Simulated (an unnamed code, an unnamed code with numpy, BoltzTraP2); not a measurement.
## HfO2: polar coupling, polarons and model mobilities

Wanted: Fröhlich constants, polaron energies and a first estimate of mobilities in HfO2.

Calculated with the unnamed code; DFT PBEsol, scalar-relativistic, plane waves, PAW.

## 1. The structure

The structure is monoclinic, space group P2_1/c (No. 14). The conventional cell has a = 5.118 Å, b = 5.186 Å, c = 5.284 Å, α = 90.00°, β = 99.35°, γ = 90.00°. Nearest to Hf lie 7 O at 2.03 to 2.25 Å. Nearest to O lie 4 Hf at 2.14 to 2.25 Å. Nearest to O lie 3 Hf at 2.03 to 2.12 Å. Farther neighbours and most contacts between anions are not listed.

## 2. Run at the given cell

The cell keeps its given size, so that the results do not carry the functional's error in volume. The ions relax in it.

Input file input.yaml:

```yaml
crystal:
  lattice:
    - [5.118, 0.0, 0.0]
    - [0.0, 5.1857, 0.0]
    - [-0.858663, 0.0, 5.213867]
  atoms:
    - { symbol: Hf, position: [0.2755, 0.0397, 0.208] }
    - { symbol: Hf, position: [0.7245, 0.5397, 0.292] }
    - { symbol: Hf, position: [0.7245, 0.9603, 0.792] }
    - { symbol: Hf, position: [0.2755, 0.4603, 0.708] }
    - { symbol: O, position: [0.4487, 0.7581, 0.4801] }
    - { symbol: O, position: [0.5513, 0.2581, 0.0199] }
    - { symbol: O, position: [0.5513, 0.2419, 0.5199] }
    - { symbol: O, position: [0.4487, 0.7419, 0.9801] }
    - { symbol: O, position: [0.0742, 0.3316, 0.3467] }
    - { symbol: O, position: [0.9258, 0.8316, 0.1533] }
    - { symbol: O, position: [0.9258, 0.6684, 0.6533] }
    - { symbol: O, position: [0.0742, 0.1684, 0.8467] }
kpoints:
  mp_grid: { grid: [6, 6, 6] }
hamiltonian:
  xc: pbesol
scf:
  occupations: { method: gaussian, width: 0.02 }
output:
  forces: true
  stress: true
  eigenvalues: true
  populations: true
  write_density: true
  write_potential: true
  elf: true
  volumetric_format: npy
relax:
  adjacent_minimum: "off"
  f_tol: 0.001
  max_steps: 60
```

The run is started by

```console
dft run input.yaml --threads 4 --pin off --max-ram 16384MiB --backend cpu --events-out ev --progress --plain --runs-dir out
```

Numbers of over 12 decimals in the logs are rounded to 6 here.

What it wrote:

```text
Engine: dft, aarch64-unknown-linux-gnu
Pseudopotentials: kind: paw
Pseudopotential: Hf, paw, valence charge 26, recommended cutoff 420 eV (normal), Hf.paw
Pseudopotential: O, paw, valence charge 6, recommended cutoff 420 eV (normal), O.paw
Functional definition: PBEsol
  exchange = pbesol_x
  correlation = pbesol_c
Crystal: 12 atoms, lattice volume = 138.378 Å³
[...]
- { symbol: O, position: [0.070021, 0.165472, 0.843741] }
--- Löwdin populations: 12 sites ---
  site symbol       q [e]
     0     Hf     24.6193
     1     Hf     24.6193
     2     Hf     24.6193
     3     Hf     24.6193
     4      O      6.6624
     5      O      6.6624
     6      O      6.6624
     7      O      6.6624
     8      O      6.6209
     9      O      6.6209
    10      O      6.6209
    11      O      6.6209
  spilling = 0.002563 (of n_electrons = 152.000000)
[key lines of the parts left out:]
SCF converged after 5 iterations
Free energy (F): -66901.142593 eV
Fermi energy:    15.991533 eV
P = ⅓ Tr σ = -1.9274 GPa (-19.274 kbar)
```

Elapsed: 2.1 min, on 4 threads of Arm Neoverse V2, shared host; peak memory 1.1 GiB; 8.1 min of CPU time.

Step by step:

| step | energy less that of the first step (eV) | largest force component (eV/Å) |
| --- | --- | --- |
| 1 | 0.0000 | 0.3921 |
| 2 | -0.0123 | 0.2249 |
| 3 | -0.0267 | 0.0625 |
| 4 | -0.0279 | 0.0293 |
| 5 | -0.0285 | 0.0022 |
| 6 | -0.0285 | 0.0003 |

Forces are held to the 4 operations that the run works with; a distortion that breaks them can't arise in this run.

The atoms that moved most (Å):

| atom | dx | dy | dz | length |
| --- | --- | --- | --- | --- |
| O12 | -0.019 | -0.015 | -0.015 | 0.029 |
| O11 | 0.019 | -0.015 | 0.015 | 0.029 |
| O9 | -0.019 | 0.015 | -0.015 | 0.029 |
| O10 | 0.019 | 0.015 | 0.015 | 0.029 |
| Hf4 | 0.005 | -0.016 | 0.002 | 0.017 |
| Hf2 | -0.005 | 0.016 | -0.002 | 0.017 |
| Hf3 | -0.005 | -0.016 | -0.002 | 0.017 |
| Hf1 | 0.005 | 0.016 | 0.002 | 0.017 |

This step gave:

- free energy: -66901.1426 eV
- pressure: -1.927 GPa
- energy per atom: -5575.0952 eV
- volume per atom: 11.53 Å³/atom
- VBM k: 0, 0, 0
- CBM k: -0.5, 0, 0
- gap on the ground-state mesh: 3.976 eV
- direct gap on the ground-state mesh: 4.071 eV

The relaxation ends 2.4 meV an atom lower, with a largest force component of 3.2e-4 eV/Å.

## 3. Effective masses

Central differences along 13 directions give the curvature at each extremum. Two step lengths are used, which the caption names.

Input file input.yaml:

```yaml
crystal:
  lattice:
    - [5.118, 0.0, 0.0]
    - [0.0, 5.1857, 0.0]
    - [-0.858663, 0.0, 5.213867]
  atoms:
    - { symbol: Hf, position: [0.2765306997, 0.0427986098, 0.2083128589] }
    - { symbol: Hf, position: [0.7234693003, 0.5427986098, 0.2916871411] }
    - { symbol: Hf, position: [0.7234693003, 0.9572013902, 0.7916871411] }
    - { symbol: Hf, position: [0.2765306997, 0.4572013902, 0.7083128589] }
    - { symbol: O, position: [0.4484881682, 0.7579465589, 0.4789457083] }
    - { symbol: O, position: [0.5515118318, 0.2579465589, 0.0210542917] }
    - { symbol: O, position: [0.5515118318, 0.2420534411, 0.5210542917] }
    - { symbol: O, position: [0.4484881682, 0.7420534411, 0.9789457083] }
    - { symbol: O, position: [0.0700213177, 0.3345281569, 0.3437405254] }
    - { symbol: O, position: [0.9299786823, 0.8345281569, 0.1562594746] }
    - { symbol: O, position: [0.9299786823, 0.6654718431, 0.6562594746] }
    - { symbol: O, position: [0.0700213177, 0.1654718431, 0.8437405254] }
kpoints:
  mp_grid: { grid: [6, 6, 6] }
hamiltonian:
  xc: pbesol
scf:
  occupations: { method: gaussian, width: 0.01 }
  n_extra_bands: 18
output:
  eigenvalues: true
  eigenstates:
    kpoints:
      - [-0.5, 0.0, 0.0]
      - [-0.49348356, 0.0, -0.001093284]
      - [-0.5, 0.006602638, 0.0]
      - [-0.5, 0.0, 0.006638502]
      - [-0.495392181, 0.00466877, -0.000773068]
      - [-0.495392181, -0.00466877, -0.000773068]
      - [-0.495392181, 0.0, 0.003921061]
      - [-0.495392181, 0.0, -0.005467198]
      [... 151 more points cut here ...]
checkpoint:
  read: start.run
  write: ck
  compress: false
  write_wavefunctions: false
  write_every: 100000
```

What it wrote:

```text
Warning: checkpoint.read: basis.xc_grid differs: saved 2, current 1 (points along each axis for each point of the dense box; where the key is left out runs that use forces, runs that use the stress, dielectric runs by a finite field, finite-displacement phonons, runs of phonons.displacement_patterns under a GGA or a meta-GGA, phonons by method: dfpt, dielectric runs by the response, runs on support functions, runs on [...]
[...]
--- Band table (eV; the first three rows and the last of 80) ---
  k-point 0: bands = [... 72 lower, 13.4602, 13.4836, 13.7979, 14.0037, 18.4322, 19.0207, 19.1369, 19.4757, ... 14 higher]
  k-point 1: bands = [... 72 lower, 13.2603, 13.4481, 13.6952, 13.9113, 18.4816, 18.9579, 19.0189, 19.5778, ... 14 higher]
  k-point 2: bands = [... 72 lower, 13.2304, 13.3943, 13.4726, 13.6672, 18.5773, 18.8000, 19.0631, 19.3588, ... 14 higher]
  k-point 79: bands = [... 72 lower, 12.9245, 12.9245, 13.2609, 13.2609, 18.4923, 18.4923, 19.1961, 19.1961, ... 14 higher]
[key lines of the parts left out:]
SCF converged after 3 iterations
Free energy (F): -66901.142649 eV
Fermi energy:    15.991542 eV
```

It took 41 s on 4 threads; peak memory 1.2 GiB.

Numbers from this step:

```
gap                             : 3.976 eV
least direct gap at the extrema : 4.071 eV
```

Principal masses from central differences at 0.008 and 0.03 1/Å; none where several bands meet, where no mass tensor could be fitted or where the gap at the point is too small for a parabola. Band extrema:

| band | point | k1 | k2 | k3 | valleys in the zone | degeneracy | E - E_VBM (eV) | direct gap there (eV) | m1 (m_e) | m2 (m_e) | m3 (m_e) | DOS mass of one valley (m_e) | conductivity mass (m_e) | non-parabolicity (1/eV) |
| --- | --- | --- | --- | --- | --- | --- | --- | --- | --- | --- | --- | --- | --- | --- |
| conduction | Y | -0.5 | 0 | 0 | 1 | 1 | 3.976 | 4.071 | 0.974 | 1.02 | 3.75 | 1.55 | 1.32 | - |
| conduction | Γ | 0 | 0 | 0 | 1 | 1 | 4.428 | 4.428 | 0.601 | 0.913 | 2.72 | 1.14 | 0.959 | - |
| valence | Γ | 0 | 0 | 0 | 1 | 1 | 0 | 4.428 | 1.87 | 2.07 | 6.93 | 3 | 2.58 | - |

The refined gap is 3.976 eV, within a few meV of the value on the ground-state mesh. Spin–orbit coupling is left out, and with these heavy atoms it can move the edges and change the masses.

## 4. Deformation potentials

Levels of different cells share no zero. Differences between bands need none; single edges are taken against the potential at the nuclei and a deep semicore band.

This step: DFT PBEsol, scalar-relativistic, plane waves, PAW (unnamed code with numpy post-processing).

Numbers from this step:

| Quantity | Value |
| --- | --- |
| modulus for uniform scaling (Voigt) | 203.3 GPa |
| conduction volume potential | 4.127 eV, from the deepest semicore band |
| valence volume potential | 4.537 eV, from the deepest semicore band |
| longitudinal constants | 326.4, 406.7, 273.4 GPa, along x, y and z of the run's Cartesian frame, ions relaxed |
| effective acoustic potentials | 4.46, 4.97 eV, electrons and holes, as the scattering model takes them: the volume part, with a shear part where a uniaxial potential or b and d were obtained; below cubic symmetry the r.m.s. over the strain directions that were run, each counted once |
| volume deformation potential of the gap | -0.41 eV, dE_gap/dlnV |

Central differences at +-0.005; hydro per unit volume strain; mean over a degenerate set; potential at the nuclei: smooth potential under a Gaussian of 0.2 Å, mean over atoms; neither reference gives absolute potentials. Deformation, by row:

| strain | band | point | kx (Å⁻¹) | ky (Å⁻¹) | kz (Å⁻¹) | dE/d(strain), from the electrostatic potential at the nuclei (eV) | the same from the deepest semicore band (eV) | lowest branch less the mean (eV) | highest branch less the mean (eV) |
| --- | --- | --- | --- | --- | --- | --- | --- | --- | --- |
| hydro | conduction | Y | -0.614 | 0 | -0.101 | 1.8 | 4.127 | - | - |
| hydro | conduction | Γ | 0 | 0 | 0 | 1.798 | 4.125 | - | - |
| hydro | valence | Γ | 0 | 0 | 0 | 2.21 | 4.537 | - | - |
| xx | conduction | Y | -0.614 | 0 | -0.101 | 3.891 | 6.382 | - | - |
| xx | conduction | Γ | 0 | 0 | 0 | 4.275 | 6.765 | - | - |
| xx | valence | Γ | 0 | 0 | 0 | 4.851 | 7.342 | - | - |
| yy | conduction | Y | -0.614 | 0 | -0.101 | 0.108 | 2.77 | - | - |
| yy | conduction | Γ | 0 | 0 | 0 | -3.297 | -0.635 | - | - |
| yy | valence | Γ | 0 | 0 | 0 | 0.787 | 3.448 | - | - |
| zz | conduction | Y | -0.614 | 0 | -0.101 | 1.488 | 3.353 | - | - |
| zz | conduction | Γ | 0 | 0 | 0 | 4.353 | 6.218 | - | - |
| zz | valence | Γ | 0 | 0 | 0 | 0.994 | 2.86 | - | - |

One per cent more volume, by uniform scaling, moves the gap of 3.98 eV by -4 meV.

## 5. Zone-centre phonons and dielectric response

Polar scattering is set by the two dielectric constants and the longitudinal optical modes, which linear response at the zone centre gives.

This step: DFT PBEsol, scalar-relativistic, plane waves, PAW (unnamed code).

input.yaml, the sections that differ from step 3:

```yaml
scf:
  occupations: { method: fixed }
output:
  eigenvalues: true
phonons:
  method: dfpt
  dielectric: true
  rigid_motions: translations
# crystal, kpoints, hamiltonian: as in step 3
# checkpoint: removed
```

What it wrote:

```text
[...]
Crystal: 12 atoms, lattice volume = 138.378 Å³
Basis set: ecut = 420 eV, 2699 PW (Γ), exchange–correlation on 72×72×72 points (8 copies of the dense FFT grid, shifted against one another)
Bands: 92, of which v1, the nominal top of the filled ones, is band 76 counted from 1 (75 counted from 0)
Symmetry: 4 space group operations
k-points: 112 of 216 (irreducible under 1 space group operation, time reversal used)
[...]
ω (cm⁻¹)  modes    IR ((D/Å)²/amu)
[...]
optical modes at Γ + LO–TO along q̂ = [0.0000, 1.0000, 0.0000]:
      ω (cm⁻¹)  modes    IR ((D/Å)²/amu)
[...]
optical modes at Γ + LO–TO along q̂ = [0.0000, 0.0000, 1.0000]:
      ω (cm⁻¹)  modes    IR ((D/Å)²/amu)
[...]
634.42      1             0.0177
        644.84      1             0.0000
        712.28      1            17.2578
        749.53      1             0.0000
[key lines of the parts left out:]
SCF converged after 11 iterations
Free energy (F): -66901.142593 eV
Fermi energy:    14.003667 eV
```

It took 17 min on 4 threads; peak memory 5.2 GiB; 68 min of CPU time.

Numbers from this step:

```yaml
point_group: 2/m
```

ε∞:

```
5.04 0.00 0.14
0.00 5.05 0.00
0.14 0.00 4.74
```

ε₀ (ions relaxed, fixed cell):

```
21.15  0.00  1.49
 0.00 19.24  0.00
 1.49  0.00 15.66
```

Born charge (rows field, columns displacement) (e), principal values of the symmetric part by kind of site:

| atom | atoms with these values | low | middle | high | mean |
| --- | --- | --- | --- | --- | --- |
| Hf1 | 4 | 4.55 | 5.30 | 5.59 | 5.15 |
| O5 | 4 | -3.06 | -2.40 | -2.19 | -2.55 |
| O9 | 4 | -4.03 | -2.60 | -1.17 | -2.60 |

In full for O5:

```
-2.39  0.14  0.00
 0.20 -2.73  0.35
-0.05  0.42 -2.53
```

No LO-TO term; unit eigenvectors of the mass-weighted matrix. Modes at Γ, with each element's share of the kinetic energy; the lowest 24 and highest 6 of 36:

| mode | frequency (cm⁻¹) | symmetry | Hf % | O % |
| --- | --- | --- | --- | --- |
| 1 | 0.0 | - | 85 | 15 |
| 2 | 0.0 | - | 85 | 15 |
| 3 | 0.0 | - | 85 | 15 |
| 4 | 114.1 | Ag | 29 | 71 |
| 5 | 124.8 | Bg | 99 | 1 |
| 6 | 126.7 | - | 99 | 1 |
| 7 | 127.8 | - | 97 | 3 |
| 8 | 142.7 | Ag | 71 | 29 |
| 9 | 160.6 | Bg | 99 | 1 |
| 10 | 176.7 | Au | 98 | 2 |
| 11 | 221.6 | Bu | 10 | 90 |
| 12 | 235.2 | Bg | 99 | 1 |
| 13 | 241.9 | Bu | 83 | 17 |
| 14 | 246.8 | Ag | 93 | 7 |
| 15 | 248.8 | Au | 7 | 93 |
| 16 | 305.7 | Bu | 10 | 90 |
| 17 | 315.9 | Ag | 6 | 94 |
| 18 | 322.8 | - | 1 | 99 |
| 19 | 323.9 | - | 11 | 89 |
| 20 | 332.3 | Au | 6 | 94 |
| 21 | 369.8 | Ag | 2 | 98 |
| 22 | 375.3 | Bu | 14 | 86 |
| 23 | 382.4 | Bg | 0 | 100 |
| 24 | 396.0 | Au | 4 | 96 |
| 31 | 582.5 | Au | 1 | 99 |
| 32 | 608.7 | Bg | 0 | 100 |
| 33 | 634.4 | Au | 0 | 100 |
| 34 | 644.8 | Ag | 1 | 99 |
| 35 | 710.1 | Bu | 1 | 99 |
| 36 | 749.5 | Bg | 1 | 99 |

Displacements in mode 4 (114.1 cm⁻¹), the largest set to 1:
```
Hf1  0.10 -0.08 -0.27
Hf2 -0.10 -0.08  0.27
Hf3 -0.10  0.08  0.27
Hf4  0.10  0.08 -0.27
O5  -0.19  0.14  0.26
O6   0.19  0.14 -0.26
O7   0.19 -0.14 -0.26
O8  -0.19 -0.14  0.26
O9   0.68  1.00 -0.87
O10 -0.68  1.00  0.87
O11 -0.68 -1.00  0.87
O12  0.68 -1.00 -0.87
```

Displacements in mode 6 (126.7 cm⁻¹), the largest set to 1:
```
Hf1 -1.00 -0.02 -0.93
Hf2  1.00 -0.02  0.93
Hf3 -1.00 -0.02 -0.93
Hf4  1.00 -0.02  0.93
O5   0.01  0.08 -0.03
O6  -0.01  0.08  0.03
O7   0.01  0.08 -0.03
O8  -0.01  0.08  0.03
O9   0.33  0.11  0.34
O10 -0.33  0.11 -0.34
O11  0.33  0.11  0.34
O12 -0.33  0.11 -0.34
```

The ions raise the dielectric constant from 4.94 to 18.7, as means over the axes. At Γ itself the modes leave out the LO-TO term; with it the longitudinal polar modes lie above their transverse partners.

## 6. Models fed with these numbers

The masses and dielectric data now enter closed formulas: Feynman's polaron for polar coupling, and, with the potentials and the stiffness, relaxation times for acoustic, polar and impurity scattering.

This step: DFT PBEsol, scalar-relativistic, plane waves, PAW (unnamed code with numpy post-processing).

Parabolic valleys; elastic rates added, polar scattering with in-scattering (Rode's ladder). Electrons at 300 K, model:

| n = N_ionised (cm^-3) | mobility (cm²/Vs) | \|S\| (uV/K) | conductivity (S/cm) | power factor (uW/cm K²) |
| --- | --- | --- | --- | --- |
| 1.00e15 | 24.7 | 1093 | 0.00396 | 0.00473 |
| 1.00e16 | 24.7 | 895 | 0.0395 | 0.0316 |
| 1.00e17 | 24.4 | 697 | 0.39 | 0.19 |
| 1.00e18 | 22.9 | 501 | 3.67 | 0.921 |
| 1.00e19 | 18.5 | 310 | 29.6 | 2.84 |
| 1.00e20 | 12.1 | 134 | 194 | 3.51 |

Isotropic Froehlich model, one effective LO mode; binding, v, w, mass and radius near 0 K, while the mobility takes v and w at 300 K. Polarons, by row:

| carrier | Froehlich alpha | alpha hw (meV) | Feynman binding energy (meV) | v | w | model mass v²/w² (band masses) | radius (Å) | Hellwarth mobility at 300 K (cm²/Vs) |
| --- | --- | --- | --- | --- | --- | --- | --- | --- |
| electron | 2.71 | 172 | 180 | 3.32 | 2.55 | 1.7 | 9.24 | 7.02 |
| hole | 3.77 | 239 | 255 | 3.57 | 2.35 | 2.3 | 5.46 | 1.9 |

300 K, model. Mobility, electron, mobility against carriers:

| carriers (cm^-3) | mobility, electron, mobility (cm²/Vs) |
| --- | --- |
| 1.0e15 | 24.7 |
| 1.0e16 | 24.7 |
| 1.0e17 | 24.4 |
| 1.0e18 | 22.9 |
| 1.0e19 | 18.5 |
| 1.0e20 | 12.1 |

Models at n = N_ionised = 1e16 cm^-3; no intervalley or optical deformation scattering. Table of electron mobility by temperature; values in cm²/Vs:

| temperature (K) | Hellwarth polaron | acoustic | polar optical | impurity | total |
| --- | --- | --- | --- | --- | --- |
| 100 | 404 | 2110 | 4680 | 14800 | 1110 |
| 150 | 49.2 | 1150 | 397 | 24400 | 274 |
| 200 | 18.1 | 744 | 108 | 35100 | 91.5 |
| 300 | 7.02 | 405 | 26.6 | 59000 | 24.7 |
| 400 | 4.51 | 263 | 12.7 | 85600 | 12 |
| 500 | 3.5 | 188 | 8.1 | 1.2e5 | 7.74 |
| 700 | 2.64 | 114 | 4.97 | 1.8e5 | 4.75 |

Models at n = N_ionised = 1e16 cm^-3; no intervalley or optical deformation scattering. Hole mobility, Hellwarth polaron against temperature:

| temperature (K) | hole mobility, Hellwarth polaron (cm²/Vs) |
| --- | --- |
| 100 | 110 |
| 150 | 13.5 |
| 200 | 4.93 |
| 300 | 1.9 |
| 400 | 1.23 |
| 500 | 0.97 |
| 700 | 0.756 |

Formulas: α = (e²/4πε₀ħ)(1/ε∞ − 1/ε₀)√(m/2ħω) with the density-of-states mass of one valley; Feynman's variational v and w at temperature (Ōsaka), with Hellwarth's mobility on the conductivity mass; acoustic rate ∝ D² kT g(E)/C; Brooks–Herring impurities; elastic rates added at each energy, and the polar term solved with its in-scattering on Rode's ladder of energies E ± ħω; hydrogenic level 13.6 eV · m/ε₀² on the conductivity mass.

The models took:

| Item | Value |
| --- | --- |
| masses from | DFT PBEsol, scalar-relativistic, plane waves, PAW  |
| coupling from | DFT PBEsol, scalar-relativistic, plane waves, PAW  |
| ε∞ | 4.941  |
| ε static | 18.69  |
| LO energy | 63.41 meV, effective (Hellwarth-Biaggio B) |
| longitudinal modulus | 335.5 GPa |
| potential reference | deepest semicore band  |
| electron DOS mass | 1.55 m_e, one valley and band |
| electron conductivity mass | 1.32 m_e |
| electron valleys or bands | 1  |
| electron deformation potential | 4.46 eV (0.5 at least) |
| hole DOS mass | 3 m_e, one valley and band |
| hole conductivity mass | 2.58 m_e |
| hole valleys or bands | 1  |

## 7. Results

| Item | Value |
| --- | --- |
| electron polaron | α = 2.71, binding 180 meV, Hellwarth mobility (polar modes) 7.02 cm²/Vs at 300 K |
| hole polaron | α = 3.77, binding 255 meV, Hellwarth mobility (polar modes) 1.9 cm²/Vs at 300 K |
| electron mobility, model, 300 K, 1e17 cm⁻³ | 24.4 cm²/Vs |

What this shows: Both carriers couple with intermediate strength, and form large polarons of raised mass. No relaxation-time mobility is given for the hole: its polar coupling is too strong for a scattering picture. The continuum model cannot tell whether a carrier traps itself on a few atoms, as holes do in many halides and oxides. Two models stand side by side: the polaron model dresses the carrier and counts polar modes alone, while the relaxation-time model keeps the bare mass and adds acoustic and impurity scattering, so their mobilities need not agree. Hellwarth's formula also reads low where kT is well under the phonon energy, by about 3kT/2ħω. For electrons at 300 K and 1e16 cm⁻³ the polar optical scattering limits the model's mobility. The masses differ strongly by direction, which one averaged mobility hides. These are closed-form models on parabolic, isotropic bands, good for trends. They leave out intervalley, optical deformation and piezoelectric scattering, so where polar coupling is weak the mobilities can be several times too high, for holes up to ten times. Semilocal functionals usually give gaps that are too small, and light masses that are too light along with them. Spin–orbit coupling is left out, which can shift and split bands of the heavier elements. The cell is held at the given size, where this functional leaves a pressure of -1.9 GPa; gaps, masses and elastic constants belong to that cell. Heavy hole masses rest on level differences of a few meV, which the changing plane-wave count disturbs at this cutoff; they can be off by a quarter.

[Launcher and loader lines and one remark on files are left out of these logs.]

[Logs are printed without paths, hosts, clocks, repeated set-up lines and the standing remarks that a program may print on its own settings, such as how far it seeks lower states.]

[Hosts, paths, dates, database ids (printed as entryN), source tags and the programs' standing remarks are cut or masked in the printed files.]
